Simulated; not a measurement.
## Optical response of a layer of MgVCl2O (model structure)

A sheet has no bulk dielectric constant, so the results for MgVCl2O (model structure) are given per area. The structure is a model built here, which may or may not match a known phase.

Calculated with an electronic-structure code; DFT, PBE+U, plane-wave PAW, default files, scalar-relativistic, independent-particle optical response without local fields.

This is a report of a sequence of runs, with most program output left out.

## Step 1: Set-up

The cell holds 5 atoms: 1 V, 2 Cl, 1 Mg and 1 O. Its edges and angles: a = 4.110 Å, b = 3.764 Å, c = 30.716 Å, α = 90.0°, β = 90.0°, γ = 90.0°. All Br replaced by Cl in a single layer of MgVBr2O. Vacuum lies along c. The height across the vacuum is the one that the program set for its solve, not the one typed.

## Step 2: Relaxation

Spectra hang on bond lengths, so the cell is first brought to its minimum.

This step: DFT, PBE+U, plane-wave PAW, default files, scalar-relativistic, relaxation.

File input.yaml:

```yaml
crystal:
  lattice:
    - [4.10987586, 0.0, 0.0]
    - [0.00027743, 3.76410524, 0.0]
    - [0.0, 0.0, 19.65531238]
  atoms:
    - { symbol: V, position: [1.107e-05, 0.50011676, 0.5], spin: 2.0 }
    - { symbol: Cl, position: [0.0, 0.0, 0.41203586] }
    - { symbol: Cl, position: [2.213e-05, 0.00023353, 0.58796414] }
    - { symbol: Mg, position: [0.50001107, 0.00011676, 0.5] }
    - { symbol: O, position: [0.50001107, 0.50011676, 0.5] }
  periodic: [true, true, false]
magnetization:
  spin_polarized: true
kpoints:
  mp_grid: { grid: [7, 7, 1] }
scf:
  occupations: { method: fermi_dirac, width: 0.05 }
hamiltonian:
  xc: pbe
  pseudopotentials: { kind: paw }
  hubbard: [{ species: V, l: d, u_eff: 3.25 }]
output:
  forces: true
  stress: true
relax:
  f_tol: 0.02
  max_steps: 50
  cell: {}
```

Command:

```sh
dft run input.yaml --threads 4 --pin off --max-ram 8192MiB --backend cpu --events-out ev --progress --plain --runs-dir out
```

Wall time 1.8 min (4 threads of Intel Xeon Platinum 8488C (Sapphire Rapids), shared host); peak memory 1.5 GiB; 6.2 min of CPU time.

With the open boundary the program solves in a cell lengthened to 30.7 Å along the normal; volumes below are of that cell.

Relaxation path:

| step | energy less that of the first step (eV) | largest force component (eV/Å) | volume (Å³) |
| --- | --- | --- | --- |
| 1 | 0.0000 | 0.2865 | 475.17 |
| 2 | -0.1772 | 0.1149 | 495.45 |
| 3 | -0.2324 | 0.0712 | 513.40 |
| 4 | -0.2348 | 0.0070 | 517.90 |
| 5 | -0.2349 | 0.0000 | 517.84 |
| 6* | -0.2471 | 0.0002 | 517.84 |
| 7 | -0.2471 | 0.0000 | 518.97 |
| 8* | -0.2473 | 0.0001 | 518.97 |
| 8* | -0.2473 | 0.0001 | 518.97 |

Relaxation steps marked * repeat the geometry before them on a plane-wave basis chosen anew for their cell, so energy and pressure can jump there.

The run keeps the 2 symmetry operations that it works with, so distortions that break them were not tested.

| cell as run | before | after | change |
| --- | --- | --- | --- |
| a (Å) | 4.110 | 4.307 | +4.8 % |
| b (Å) | 3.764 | 3.923 | +4.2 % |

The atoms that moved most (Å, along periodic axes as changes of fractional coordinates times the final cell, across vacuum about the mean position):

| atom | dx | dy | dz | length |
| --- | --- | --- | --- | --- |
| Cl3 | 0.000 | 0.000 | -0.088 | 0.088 |
| Cl2 | 0.000 | 0.000 | 0.088 | 0.088 |

The relaxation ends with a largest force component of 8.4e-5 eV/Å.

## Step 3: Ground state and bands

First the ground state: is it a metal or has it a gap?

This step: DFT, PBE+U, plane-wave PAW, default files, scalar-relativistic, ground state.

The cell differs from the one that the last finished run ended in (c 30.716 → 18.280 Å).

File input.yaml:

```yaml
crystal:
  lattice:
    - [4.3067857736, -0.0001586082, 0.0]
    - [0.0001454578, 3.9231054777, 0.0]
    - [0.0, 0.0, 18.28]
  atoms:
    - { symbol: V, position: [1.1068e-05, 0.500116762, 0.5], spin: 2.0 }
    - { symbol: Cl, position: [1.10639e-05, 0.000116466, 0.4102158601] }
    - { symbol: Cl, position: [1.10721e-05, 0.000117058, 0.5897841399] }
    - { symbol: Mg, position: [0.500011068, 0.000116762, 0.5] }
    - { symbol: O, position: [0.500011068, 0.500116762, 0.5] }
magnetization:
  spin_polarized: true
kpoints:
  mp_grid: { grid: [6, 7, 1] }
  band_path:
    path:
      - [0.0, 0.0, 0.0]
      - [-0.5, 0.0, 0.0]
      - [-0.5, -0.5, 0.0]
      - [0.0, -0.5, 0.0]
      - [0.0, 0.0, 0.0]
      - [-0.5, -0.5, 0.0]
    npoints: 12
scf:
  occupations: { method: fermi_dirac, width: 0.05 }
  n_extra_bands: 10
hamiltonian:
  xc: pbe
  pseudopotentials: { kind: paw }
  hubbard: [{ species: V, l: d, u_eff: 3.25 }]
output:
  forces: true
  stress: true
  populations: true
  write_bands: true
```

Elapsed: 12 s, on 4 threads; peak memory 1.2 GiB; 46 s of CPU time.

Numbers from this step:

- free energy: -7566.8977 eV
- Fermi energy: -0.4379 eV
- gap by band count: 2.614 eV
- magnetization: 3.000 μB
- absolute magnetization: 3.122 μB
- site moments: 2.243, -0.003113, -0.003113, 0.002157, 0.03229 μB
- electrons: 43
- symmetry operations: 8
- gap on the k-mesh: 2.614 eV
- gap on the path: 2.614 eV

There is a gap, 2.61 eV on the path, so no carriers' term is needed.

Both spins together. Electronic bands along the path, in eV, zero at the Fermi level; v1 is the highest filled band, c1 the lowest empty one:

| point | v4 | v3 | v2 | v1 | c1 | c2 | c3 | c4 |
| --- | --- | --- | --- | --- | --- | --- | --- | --- |
| Γ | -3.57 | -3.33 | -2.83 | -2.43 | 1.33 | 1.49 | 1.50 | 1.60 |
| halfway | -3.26 | -2.81 | -2.45 | -1.88 | 1.61 | 1.80 | 2.21 | 2.45 |
| X | -3.11 | -2.79 | -1.83 | -1.29 | 1.62 | 2.05 | 2.30 | 2.86 |
| halfway | -3.41 | -2.79 | -1.90 | -1.29 | 1.36 | 2.43 | 2.62 | 2.77 |
| S | -3.80 | -3.01 | -1.92 | -1.30 | 1.46 | 2.45 | 2.68 | 2.80 |
| halfway | -3.49 | -3.02 | -2.37 | -1.88 | 1.45 | 2.12 | 2.48 | 2.62 |
| Y | -3.19 | -3.04 | -3.04 | -2.63 | 1.44 | 1.61 | 2.18 | 2.55 |
| halfway | -3.33 | -2.89 | -2.77 | -2.71 | 1.32 | 1.55 | 2.24 | 2.31 |
| Γ | -3.57 | -3.33 | -2.83 | -2.43 | 1.33 | 1.49 | 1.50 | 1.60 |
| halfway | -3.33 | -2.82 | -2.43 | -1.89 | 1.34 | 2.12 | 2.53 | 2.58 |
| S | -3.80 | -3.01 | -1.92 | -1.30 | 1.46 | 2.45 | 2.68 | 2.80 |

## Step 4: Spectrum

The spectrum is a sum over vertical transitions between filled and empty bands at the fixed density, so many empty bands are needed.

This step: DFT, PBE+U, plane-wave PAW, default files, scalar-relativistic, independent-particle optical response without local fields.

input.yaml, the sections that differ from step 3:

```yaml
kpoints:
  mp_grid: { grid: [6, 7, 1] }
scf:
  occupations: { method: gaussian, width: 0.02 }
output:
  optics:
    e_range: [0, 12]
    de: 0.05
    sigma: 0.1
    nscf_kmesh: { grid: [10, 10, 1] }
    bands: { spectra_wanted_up_to: 12 }
# crystal, magnetization, hamiltonian: as in step 3
```

It took 68 s on 4 threads; peak memory 2.4 GiB.

This step gave:

| Property | Result |
| --- | --- |
| site moments | 2.243, -0.003119, -0.003119, 0.002157, 0.03229 μB |
| static polarisability along x | 1.161 Å |
| onset (0.5 % absorbance, or the direct gap if higher) | 4.529 eV |
| strongest absorbance peak | 11.38 eV |
| peak absorbance | 13.70 % |
| least direct gap on the mesh | 2.659 eV |
| bands summed | 67 |
| spectra valid up to | 16.42 eV |
| program's estimate of the k-sum error in Im epsilon | 0.07 % |
| electrons in the f-sum | 20.98 |

The absorbance of the free sheet has structure finer than the step of the table below, so its rows give means over 0.5 eV, whole bins alone (the curve runs from 0 to 12 eV). Peaks (eV: height): E ∥ x 6.95: 10.1, 9.10: 12.7, 9.85: 10.2, 11.40: 13.7; E ∥ y 6.20: 9.44, 7.40: 14.6, 8.40: 15.1, 11.25: 12.1.

Table of absorbance of the free sheet by photon energy; means over each step:

| photon energy (eV) | E ∥ x (%) | E ∥ y (%) |
| --- | --- | --- |
| 2.0 | 0 | 0 |
| 2.5 | 0.00897 | 0.00155 |
| 3.0 | 0.0192 | 0.0266 |
| 3.5 | 0.00232 | 0.0461 |
| 4.0 | 0.00835 | 0.0959 |
| 4.5 | 0.355 | 0.870 |
| 5.0 | 0.445 | 1.36 |
| 5.5 | 3.24 | 0.751 |
| 6.0 | 5.36 | 5.25 |
| 6.5 | 7.25 | 4.98 |
| 7.0 | 8.45 | 7.40 |
| 7.5 | 5.38 | 11.8 |
| 8.0 | 6.13 | 8.97 |
| 8.5 | 8.09 | 13.4 |
| 9.0 | 12.1 | 8.41 |
| 9.5 | 8.89 | 8.01 |
| 10.0 | 9.22 | 7.11 |
| 10.5 | 8.77 | 8.19 |
| 11.0 | 10.2 | 10.2 |
| 11.5 | 12.1 | 11.0 |

The Im polarisability per area has structure finer than the step of the table below, so its rows give means over 0.5 eV, whole bins alone (the curve runs from 0 to 12 eV). Peaks (eV: height): E ∥ x 6.15: 1.85, 6.95: 2.55, 8.80: 2.62, 9.85: 1.81, 11.40: 2.19; E ∥ y 6.20: 2.65, 7.35: 3.66, 8.40: 3.36, 11.25: 1.93.

Table of Im polarisability per area by photon energy; means over each step:

| photon energy (eV) | E ∥ x (Å) | E ∥ y (Å) |
| --- | --- | --- |
| 2.0 | 0 | 0 |
| 2.5 | 0.00526 | 9.0e-4 |
| 3.0 | 0.0104 | 0.0138 |
| 3.5 | 0.00107 | 0.0206 |
| 4.0 | 0.00313 | 0.0370 |
| 4.5 | 0.124 | 0.306 |
| 5.0 | 0.138 | 0.433 |
| 5.5 | 0.955 | 0.216 |
| 6.0 | 1.48 | 1.46 |
| 6.5 | 1.89 | 1.28 |
| 7.0 | 2.10 | 1.81 |
| 7.5 | 1.19 | 2.85 |
| 8.0 | 1.28 | 1.94 |
| 8.5 | 1.63 | 2.89 |
| 9.0 | 2.42 | 1.61 |
| 9.5 | 1.62 | 1.44 |
| 10.0 | 1.60 | 1.20 |
| 10.5 | 1.44 | 1.34 |
| 11.0 | 1.63 | 1.62 |
| 11.5 | 1.90 | 1.70 |

Re polarisability per area against photon energy:

| photon energy (eV) | E ∥ x (Å) | E ∥ y (Å) |
| --- | --- | --- |
| 0.00 | 1.16 | 1.19 |
| 0.25 | 1.16 | 1.19 |
| 0.50 | 1.17 | 1.19 |
| 0.75 | 1.17 | 1.20 |
| 1.00 | 1.18 | 1.21 |
| 1.25 | 1.19 | 1.22 |
| 1.50 | 1.20 | 1.23 |
| 1.75 | 1.22 | 1.25 |
| 2.00 | 1.23 | 1.26 |
| 2.25 | 1.26 | 1.29 |
| 2.50 | 1.29 | 1.32 |
| 2.75 | 1.31 | 1.36 |
| 3.00 | 1.33 | 1.39 |
| 3.25 | 1.38 | 1.43 |
| 3.50 | 1.43 | 1.48 |
| 3.75 | 1.49 | 1.55 |
| 4.00 | 1.58 | 1.66 |
| 4.25 | 1.72 | 1.87 |
| 4.50 | 1.80 | 1.72 |
| 4.75 | 1.79 | 1.87 |
| 5.00 | 2.13 | 1.76 |
| 5.25 | 2.56 | 1.72 |
| 5.50 | 2.36 | 2.08 |
| 5.75 | 2.18 | 2.74 |
| 6.00 | 2.37 | 3.03 |
| 6.25 | 1.69 | 1.54 |
| 6.50 | 2.17 | 1.42 |
| 6.75 | 1.41 | 2.12 |
| 7.00 | 0.381 | 2.66 |
| 7.25 | 0.436 | 2.60 |
| 7.50 | 0.932 | 0.368 |
| 7.75 | 0.931 | 0.604 |
| 8.00 | 1.15 | 1.23 |
| 8.25 | 1.12 | 1.43 |
| 8.50 | 1.34 | -0.0612 |
| 8.75 | 1.46 | -0.653 |
| 9.00 | 0.620 | -0.285 |
| 9.25 | -0.152 | -0.0517 |
| 9.50 | 0.192 | -0.160 |
| 9.75 | 0.311 | -0.101 |
| 10.00 | -0.0716 | 0.0957 |
| 10.25 | 0.176 | 0.157 |
| 10.50 | 0.225 | 0.357 |
| 10.75 | 0.322 | 0.190 |
| 11.00 | 0.191 | 0.341 |
| 11.25 | 0.373 | -0.0314 |
| 11.50 | -0.464 | -0.314 |
| 11.75 | -0.486 | -0.321 |
| 12.00 | -0.607 | -0.526 |

## Step 5: Summary of results

```json
{
 "gap on the path": "2.61 eV",
 "static polarisability along x": "1.16 Å",
 "onset (0.5 % absorbance, or the direct gap if higher)": "4.53 eV",
 "strongest absorbance peak": "11.4 eV",
 "peak absorbance": "13.7 %"
}
```

In words: At this level (PBE+U, independent particles) the MgVCl2O sheet has a static in-plane polarisability of 1.16 Å and absorbs 0.0 % of green light at normal incidence (E ∥ x). The absorbance passes 0.5 % only at 4.53 eV, 1.87 eV above the least direct gap: the lowest transitions are weak or forbidden for this polarisation, or few states take part. In the base run the highest peak of the absorbance is 13.7 % of normally incident light, at 11.38 eV (E ∥ x, up to 12 eV). Excitons and phonon-assisted transitions are missing, and so are local fields. In the base run ε includes the program's bounded estimate of what the bands above those summed add. The magnetic state comes from one start and need not be the lowest. In the base run the cell is 18.3 Å high, and the in-plane polarisability is (ε − 1) times that height over 4π; a run in another cell uses its own height.

[Logs are printed without paths, hosts, clocks, repeated set-up lines and the standing remarks that a program may print on its own settings, such as how far it seeks lower states.]

[Hosts, paths, dates, database ids (printed as entryN), source tags and the programs' standing remarks are cut or masked in the printed files.]
